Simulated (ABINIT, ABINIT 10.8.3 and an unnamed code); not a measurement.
# Do two plane-wave codes agree on MoS2 (P6_3/mmc)?

Wanted: a cross-check of GW on MoS2 (P6_3/mmc) between programs and kinds of potentials.

Method: PBE and many-body steps on it, plane waves, in ABINIT 10.8.3 and the unnamed code.

The database entry behind the starting cell differs from later determinations by our own check (about 0.3 % long), so it need not match the best structure at ambient conditions.

**1. The structure**

It takes space group P6_3/mmc (No. 194, hexagonal). The conventional cell has a = 3.169 Å, b = 3.169 Å, c = 12.324 Å, α = 90.00°, β = 90.00°, γ = 120.00°. Nearest to Mo lie 6 S at 2.41 Å. Nearest to S lie 3 Mo at 2.41 Å. Farther neighbours and most contacts between anions are not listed.

The cell and positions come from the Crystallography Open Database and are kept as given unless a step says otherwise.

**2. Empty states on the mesh, 6×6×1 mesh, 618 bands**

This step: ABINIT 10.8.3; DFT, PBE, plane waves, norm-conserving pseudopotentials.

The sums over transitions need many empty states on a uniform mesh; this step solves for them.

Contents of run.abi:

```
acell 3*1.0 Angstrom
rprim 
  3.169000000004 -0.000000000001 0.000000000000
  -1.584500000001 2.744434504597 0.000000000000
  0.000000000000 0.000000000000 12.324000000000
ntypat 2
znucl 42 16
natom 6
typat 1 1 2 2 2 2
xred 
  0.333333333333 0.666666666667 0.250000000000
  0.666666666667 0.333333333333 0.750000000000
  0.333333333333 0.666666666667 0.623000000000
  0.666666666667 0.333333333333 0.123000000000
  0.333333333333 0.666666666667 0.877000000000
  0.666666666667 0.333333333333 0.377000000000
pp_dirpath "pseudos"
pseudos "Mo.upf, S.upf"
ecut 36
ngkpt 6 6 1
nshiftk 1
shiftk 0 0 0
kptopt 1
chksymbreak 0
iscf -2
irdden 1
istwfk *1
nband 618
nbdbuf 56
tolwfr 1e-09
nstep 60
prtvol 0
indata_prefix "in"
outdata_prefix "out"
tmpdata_prefix "tmp"
```

Launch:

```sh
OMP_NUM_THREADS=1 mpirun -n 4 abinit run.abi > log
```

Numbers of over 12 decimals in the logs are rounded to 6 here.

The log of the run:

```text
.Version 10.8.3 of ABINIT. v10.8.2 released Aug 2026.

 Symmetries : space group P6_3/m m c (#194); Bravais hP (primitive hexag.)
[... echo of the input left out ...]
== DATASET  1 ==================================================================
-   mpi_nproc: 4, omp_nthreads: 1 (-1 if OMP is not activated)

--- !DatasetInfo
iteration_state: {dtset: 1, }
dimensions: {natom: 6, nkpt: 7, mband: 618, nsppol: 1, nspinor: 1, nspden: 1, mpw: 7481, }
cutoff_energies: {ecut:  36.0, pawecutdg:  -1.0, }
[...]
6.25738    6.25741    6.26430    6.26441    6.27355    6.27359    6.27659    6.27678
   6.28332    6.28599    6.29871    6.29936    6.30005    6.36079    6.36631    6.36770
   6.37580    6.37761
 prteigrs : prtvol=0 or 1, do not print more k-points.

== END DATASET(S) ==============================================================
================================================================================

 -outvars: echo values of variables after computation  --------
            nband         618
             nkpt           7
          spgroup         194
 [... the other variables as echoed above ...]

 Calculation completed.
```

It took 12 min on 4 MPI ranks of Arm Neoverse V2, shared host; peak memory 0.98 GiB; 48 min of CPU time.

This step gave:

| Property | Result |
| --- | --- |
| gap | 0.8887 eV |
| k of the valence top | 0, 0, 0 |
| k of the conduction bottom | 0.1667, 0.1667, 0 |
| least direct gap | 1.654 eV |
| k points computed | 7 |
| lowest point of the top converged band, above the valence top | 153.8866 eV |

On this mesh the gap is 0.889 eV.

The density comes from a self-consistent run that is not shown.

**3. Screening, 6×6×1 mesh, 244 bands, screening to 176.9 eV**

The RPA dielectric matrix is built and inverted for each q.

This step: RPA screening on PBE, plane waves, norm-conserving pseudopotentials.

run.abi, as its differences from that of step 2:

```diff
@@ -24,10 +24,11 @@
 chksymbreak 0
-iscf -2
-irdden 1
 istwfk *1
-nband 618
-nbdbuf 56
-tolwfr 1e-09
-nstep 60
-prtvol 0
+occopt 1
+irdwfk 1
+optdriver 3
+nband 244
+ecuteps 6.5
+inclvkb 2
+awtr 1
+symchi 1
 indata_prefix "in"
```

The log of the run:

```text
.Version 10.8.3 of ABINIT. v10.8.2 released Aug 2026.

 Symmetries : space group P6_3/m m c (#194); Bravais hP (primitive hexag.)
[... echo of the input left out ...]
== DATASET  1 ==================================================================
-   mpi_nproc: 4, omp_nthreads: 1 (-1 if OMP is not activated)

--- !DatasetInfo
iteration_state: {dtset: 1, }
dimensions: {natom: 6, nkpt: 7, mband: 244, nsppol: 1, nspinor: 1, nspden: 1, mpw: 7481, }
cutoff_energies: {ecut:  36.0, pawecutdg:  -1.0, }
electrons: {nelect:   5.20000000E+01, charge:   0.00000000E+00, occopt:   1.00000000E+00, tsmear:   1.00000000E-02, }

 SCREENING: Calculation of the susceptibility and dielectric matrices

 Based on a program developped by R.W. Godby, V. Olevano, G. Onida, and L. Reining.
 Incorporated in ABINIT by V. Olevano, G.-M. Rignanese, and M. Torrent.
.Using double precision arithmetic ; gwpc =  8

[... cell and pseudopotentials left out ...]
--------------------------------------------------------------------------------

 ==== K-mesh for the wavefunctions ====
 Number of points in the irreducible wedge :     7
[... list of points left out ...]
 Together with 24 symmetry operations and time-reversal symmetry
 yields    36 points in the full Brillouin Zone.

 ==== Q-mesh for the screening function ====
 Number of points in the irreducible wedge :     7
[... list of points left out ...]
 Together with 24 symmetry operations and time-reversal symmetry
 yields    36 points in the full Brillouin Zone.

 setmesh: FFT mesh size selected  =    20x   20x   90
          total number of points  =        36000

 vcoul_init : cutoff-mode = AUXILIARY_FUNCTION
 q-points for optical limit:   1
     1)      0.000010    0.000020    0.000030

- screening: taking advantage of time-reversal symmetry
- Maximum band index for partially occupied states nbvw = 26
- Remaining bands to be divided among processors   nbcw = 218
- Number of bands treated by each node ~54

 Number of electrons calculated from density =   52.0000; Expected =   52.0000
 average of density, n =  0.071892
 r_s =    1.4919
 omega_plasma =   25.8640 [eV]

 calculating chi0 at frequencies [eV] :
  1    0.000000E+00    0.000000E+00
  2    0.000000E+00    2.586399E+01

--------------------------------------------------------------------------------
  q-point number  1        q = ( 0.000000, 0.000000, 0.000000) [r.l.u.]
--------------------------------------------------------------------------------
[... chi0 elements left out ...]
 For q-point:  0.000010 0.000020 0.000030
  dielectric constant =  14.4560
  dielectric constant without local fields =  16.2976

  Average fulfillment of the sum rule on Im[epsilon] for q-point    1 :     83.54  [%]
[... wings left out ...]
  q-point number  2        q = ( 0.166667, 0.000000, 0.000000) [r.l.u.]
--------------------------------------------------------------------------------
[... chi0 elements left out ...]
  Average fulfillment of the sum rule on Im[epsilon] for q-point    2 :     85.18  [%]

 [... 5 further q-points ...]
```

Run time: 5 min. Hardware: 4 MPI ranks; peak memory 2.1 GiB; 20 min of CPU time.

This step gave:

```yaml
eps_infinity_with_local_fields_on_this_mesh_along_the_program_s_q_direction: 14.46
the_same_without_local_fields: 16.30
plasma_frequency: 25.86 eV
plane_waves_in_the_screening_matrix: 573
```

Local fields lower ε∞ by 11 %. On a Γ-centred mesh this coarse the value itself is usually too large, while a short band sum pulls it down.

**4. ABINIT, norm-conserving, Godby-Needs plasmon pole**

The self-energy is evaluated for the states that the input lists, and the levels follow from it, in one-shot runs by the linearised quasiparticle equation.

This step: G0W0 on PBE, plane waves, norm-conserving pseudopotentials.

run.abi, as its differences from that of step 3:

```diff
@@ -27,8 +27,19 @@
 irdwfk 1
-optdriver 3
+optdriver 4
 nband 244
+gwcalctyp 0
+ecutsigx 36
+symsigma 1
+nkptgw 3
+kptgw 
+  0.0000000000 0.0000000000 0.0000000000
+  0.1666666667 0.1666666667 0.0000000000
+  0.3333333333 0.3333333333 0.0000000000
+bdgw 
+  25 28
+  25 28
+  25 28
 ecuteps 6.5
-inclvkb 2
-awtr 1
-symchi 1
+irdscr 1
+ppmodel 1
 indata_prefix "in"
```

The log of the run:

```text
.Version 10.8.3 of ABINIT. v10.8.2 released Aug 2026.

 Symmetries : space group P6_3/m m c (#194); Bravais hP (primitive hexag.)
[... echo of the input left out ...]
== DATASET  1 ==================================================================
-   mpi_nproc: 4, omp_nthreads: 1 (-1 if OMP is not activated)

--- !DatasetInfo
iteration_state: {dtset: 1, }
dimensions: {natom: 6, nkpt: 7, mband: 244, nsppol: 1, nspinor: 1, nspden: 1, mpw: 7481, }
cutoff_energies: {ecut:  36.0, pawecutdg:  -1.0, }
electrons: {nelect:   5.20000000E+01, charge:   0.00000000E+00, occopt:   1.00000000E+00, tsmear:   1.00000000E-02, }

 SIGMA: Calculation of the GW corrections

 Based on a program developped by R.W. Godby, V. Olevano, G. Onida, and L. Reining.
 Incorporated in ABINIT by V. Olevano, G.-M. Rignanese, and M. Torrent.
.Using double precision arithmetic ; gwpc =  8

[... cell and pseudopotentials left out ...]
--------------------------------------------------------------------------------

 ==== K-mesh for the wavefunctions ====
 Number of points in the irreducible wedge :     7
[... list of points left out ...]
 Together with 24 symmetry operations and time-reversal symmetry
 yields    36 points in the full Brillouin Zone.

 ==== Q-mesh for screening function ====
 Number of points in the irreducible wedge :     7
[... list of points left out ...]
 Together with 24 symmetry operations and time-reversal symmetry
 yields    36 points in the full Brillouin Zone.

 vcoul_init : cutoff-mode = AUXILIARY_FUNCTION
 q-points for optical limit:   1
     1)      0.000010    0.000020    0.000030
 setmesh: FFT mesh size selected  =    32x   32x  128
          total number of points  =       131072

 Number of electrons calculated from density =   52.0000; Expected =   52.0000
 average of density, n =  0.071892
 r_s =    1.4919
 omega_plasma =   25.8640 [eV]

 === KS Band Gaps ===
  >>>> For spin  1
   Minimum direct gap =   1.6539 [eV], located at k-point      :   0.3333  0.3333  0.0000
   Fundamental gap    =   0.8888 [eV], Top of valence bands at :   0.0000  0.0000  0.0000
                                       Bottom of conduction at :   0.1667  0.1667  0.0000
 SIGMA fundamental parameters:
 PLASMON POLE MODEL  1
 number of plane-waves for SigmaX                 7437
 number of plane-waves for SigmaC and W            573
 number of plane-waves for wavefunctions          7437
 number of bands                                   244
 number of independent spin polarizations            1
 number of spinorial components                      1
 number of k-points in IBZ                           7
 number of q-points in IBZ                           7
 number of symmetry operations                      24
 number of k-points in BZ                           36
 number of q-points in BZ                           36
 number of frequencies for dSigma/dE                 9
 frequency step for dSigma/dE [eV]                0.25
 number of omega for Sigma on real axis              0
 max omega for Sigma on real axis  [eV]           0.00
 zcut for avoiding poles [eV]                     0.10

 EPSILON^-1 parameters (SCR file):
 dimension of the eps^-1 matrix on file            573
 dimension of the eps^-1 matrix used               573
 number of plane-waves for wavefunctions          7437
 number of bands                                   244
 number of q-points in IBZ                           7
 number of frequencies                               2
 number of real frequencies                          1
 number of imag frequencies                          1

 matrix elements of self-energy operator (all in [eV])

 Perturbative Calculation

--- !SelfEnergy_ee
iteration_state: {dtset: 1, }
kpoint     : [   0.000,    0.000,    0.000, ]
spin       : 1
KS_gap     :    2.100
QP_gap     :    2.474
Delta_QP_KS:    0.375
data: !SigmaeeData |
     Band     E0 <VxcDFT>   SigX SigC(E0)      Z dSigC/dE  Sig(E)    E-E0       E
       25   7.290 -15.411 -16.658   1.207   0.773  -0.293 -15.442  -0.031   7.259
       26   8.434 -16.391 -17.086   0.711   0.771  -0.296 -16.379   0.012   8.447
       27  10.534 -15.683 -11.194  -3.990   0.776  -0.289 -15.296   0.387  10.921
       28  10.534 -15.683 -11.194  -3.990   0.776  -0.289 -15.296   0.387  10.921

--- !SelfEnergy_ee
iteration_state: {dtset: 1, }
kpoint     : [   0.167,    0.167,    0.000, ]
spin       : 1
KS_gap     :    2.343
QP_gap     :    2.662
Delta_QP_KS:    0.319
data: !SigmaeeData |
     Band     E0 <VxcDFT>   SigX SigC(E0)      Z dSigC/dE  Sig(E)    E-E0       E
       25   6.952 -16.023 -17.484   1.453   0.770  -0.298 -16.029  -0.006   6.945
       26   6.980 -16.154 -17.551   1.428   0.770  -0.299 -16.130   0.024   7.003
[...]
--- !SelfEnergy_ee
iteration_state: {dtset: 1, }
kpoint     : [   0.333,    0.333,    0.000, ]
spin       : 1
KS_gap     :    1.654
QP_gap     :    2.137
Delta_QP_KS:    0.483
data: !SigmaeeData |
     Band     E0 <VxcDFT>   SigX SigC(E0)      Z dSigC/dE  Sig(E)    E-E0       E
[...]
26   7.832 -16.516 -17.090   0.681   0.773  -0.294 -16.433   0.083   7.915
       27   9.486 -17.609 -13.378  -3.496   0.771  -0.296 -17.043   0.566  10.053
       28   9.486 -17.609 -13.378  -3.496   0.771  -0.296 -17.043   0.566  10.053

== END DATASET(S) ==============================================================
================================================================================

 -outvars: echo values of variables after computation  --------
           etotal      0.0000000000E+00
            nband         244
             nkpt           7
          spgroup         194
 [... the other variables as echoed above ...]

 Calculation completed.
```

Elapsed: 2.2 min, on 4 MPI ranks; peak memory 2.1 GiB.

Numbers from this step:

```yaml
g0w0_gap_on_the_points_computed: 1.219 eV
starting_gap_on_the_mesh: 0.8887 eV
k_of_the_valence_top: 0, 0, 0
k_of_the_conduction_bottom: 0.1667, 0.1667, 0
z_at_the_valence_top: 0.771
z_at_the_conduction_bottom: 0.78
least_direct_g0w0_gap_on_the_computed_points: 2.138 eV
```

The gap on the mesh goes from 0.89 eV to 1.22 eV, a correction of +0.33 eV.

**5. Screening, 6×6×1 mesh, 244 bands, screening to 176.9 eV**

This step: RPA screening on PBE, plane waves, norm-conserving pseudopotentials.

run.abi, as its differences from that of step 4:

```diff
@@ -27,19 +27,13 @@
 irdwfk 1
-optdriver 4
+optdriver 3
 nband 244
-gwcalctyp 0
-ecutsigx 36
-symsigma 1
-nkptgw 3
-kptgw 
-  0.0000000000 0.0000000000 0.0000000000
-  0.1666666667 0.1666666667 0.0000000000
-  0.3333333333 0.3333333333 0.0000000000
-bdgw 
-  25 28
-  25 28
-  25 28
 ecuteps 6.5
-irdscr 1
-ppmodel 1
+inclvkb 2
+awtr 1
+symchi 1
+gwcalctyp 2
+nfreqre 16
+freqremax 40 eV
+nfreqim 8
+spmeth 0
 indata_prefix "in"
```

The log of the run:

```text
.Version 10.8.3 of ABINIT. v10.8.2 released Aug 2026.

 Symmetries : space group P6_3/m m c (#194); Bravais hP (primitive hexag.)
[... echo of the input left out ...]
== DATASET  1 ==================================================================
-   mpi_nproc: 4, omp_nthreads: 1 (-1 if OMP is not activated)

--- !DatasetInfo
iteration_state: {dtset: 1, }
dimensions: {natom: 6, nkpt: 7, mband: 244, nsppol: 1, nspinor: 1, nspden: 1, mpw: 7481, }
cutoff_energies: {ecut:  36.0, pawecutdg:  -1.0, }
electrons: {nelect:   5.20000000E+01, charge:   0.00000000E+00, occopt:   1.00000000E+00, tsmear:   1.00000000E-02, }

 SCREENING: Calculation of the susceptibility and dielectric matrices

 Based on a program developped by R.W. Godby, V. Olevano, G. Onida, and L. Reining.
 Incorporated in ABINIT by V. Olevano, G.-M. Rignanese, and M. Torrent.
.Using double precision arithmetic ; gwpc =  8

[... cell and pseudopotentials left out ...]
--------------------------------------------------------------------------------

 ==== K-mesh for the wavefunctions ====
 Number of points in the irreducible wedge :     7
[... list of points left out ...]
 Together with 24 symmetry operations and time-reversal symmetry
 yields    36 points in the full Brillouin Zone.

 ==== Q-mesh for the screening function ====
 Number of points in the irreducible wedge :     7
[... list of points left out ...]
 Together with 24 symmetry operations and time-reversal symmetry
 yields    36 points in the full Brillouin Zone.

 setmesh: FFT mesh size selected  =    20x   20x   90
          total number of points  =        36000

 vcoul_init : cutoff-mode = AUXILIARY_FUNCTION
 q-points for optical limit:   1
     1)      0.000010    0.000020    0.000030

- screening: taking advantage of time-reversal symmetry
- Maximum band index for partially occupied states nbvw = 26
- Remaining bands to be divided among processors   nbcw = 218
- Number of bands treated by each node ~54

 Number of electrons calculated from density =   52.0000; Expected =   52.0000
 average of density, n =  0.071892
 r_s =    1.4919
 omega_plasma =   25.8640 [eV]

 calculating chi0 at frequencies [eV] :
  1    0.000000E+00    0.000000E+00
  2    2.666667E+00    0.000000E+00
  3    5.333333E+00    0.000000E+00
[...]
23    0.000000E+00    6.587109E+01
 24    0.000000E+00    9.274721E+01

--------------------------------------------------------------------------------
  q-point number  1        q = ( 0.000000, 0.000000, 0.000000) [r.l.u.]
--------------------------------------------------------------------------------
[... chi0 elements left out ...]
  [... further frequencies ...]

 No. of calculated frequencies >  15, stop printing
 For q-point:  0.000010 0.000020 0.000030
  dielectric constant =  14.4560
  dielectric constant without local fields =  16.2976

  Average fulfillment of the sum rule on Im[epsilon] for q-point    1 :     83.54  [%]
[... wings left out ...]
  q-point number  2        q = ( 0.166667, 0.000000, 0.000000) [r.l.u.]
--------------------------------------------------------------------------------
[... chi0 elements left out ...]
  [... further frequencies ...]

 No. of calculated frequencies >  15, stop printing
  Average fulfillment of the sum rule on Im[epsilon] for q-point    2 :     85.18  [%]

 [... 5 further q-points ...]
```

It took 36 min on 4 MPI ranks; peak memory 2.5 GiB; 2.4 h of CPU time.

Numbers from this step:

```
ε∞ with local fields, on this mesh, along the program's q direction : 14.46
the same without local fields                                       : 16.30
plasma frequency                                                    : 25.86 eV
plane waves in the screening matrix                                 : 573
```

(Continued in part 2 of 3.)

[Paths, hosts, dates, memory and timing lines, banners, echoed tables and standing remarks are left out of the program output.]

[Logs are printed without paths, hosts, clocks, repeated set-up lines and the standing remarks that a program may print on its own settings, such as how far it seeks lower states.]

[Runs of the session that timed out or met a known fault of the program may be left out.]

[Hosts, paths, dates, database ids (printed as entryN), source tags and the programs' standing remarks are cut or masked in the printed files.]

[G0W0 gaps are taken among the corrected bands and points alone; a level outside them can change the order at an edge.]

[Where the unnamed code stands beside ABINIT at settings called matched, ABINIT's density can come from a denser mesh and the files from another edition; pairs whose starting gaps differed by over 0.03 eV were left out, so agreement reads better than it is.]
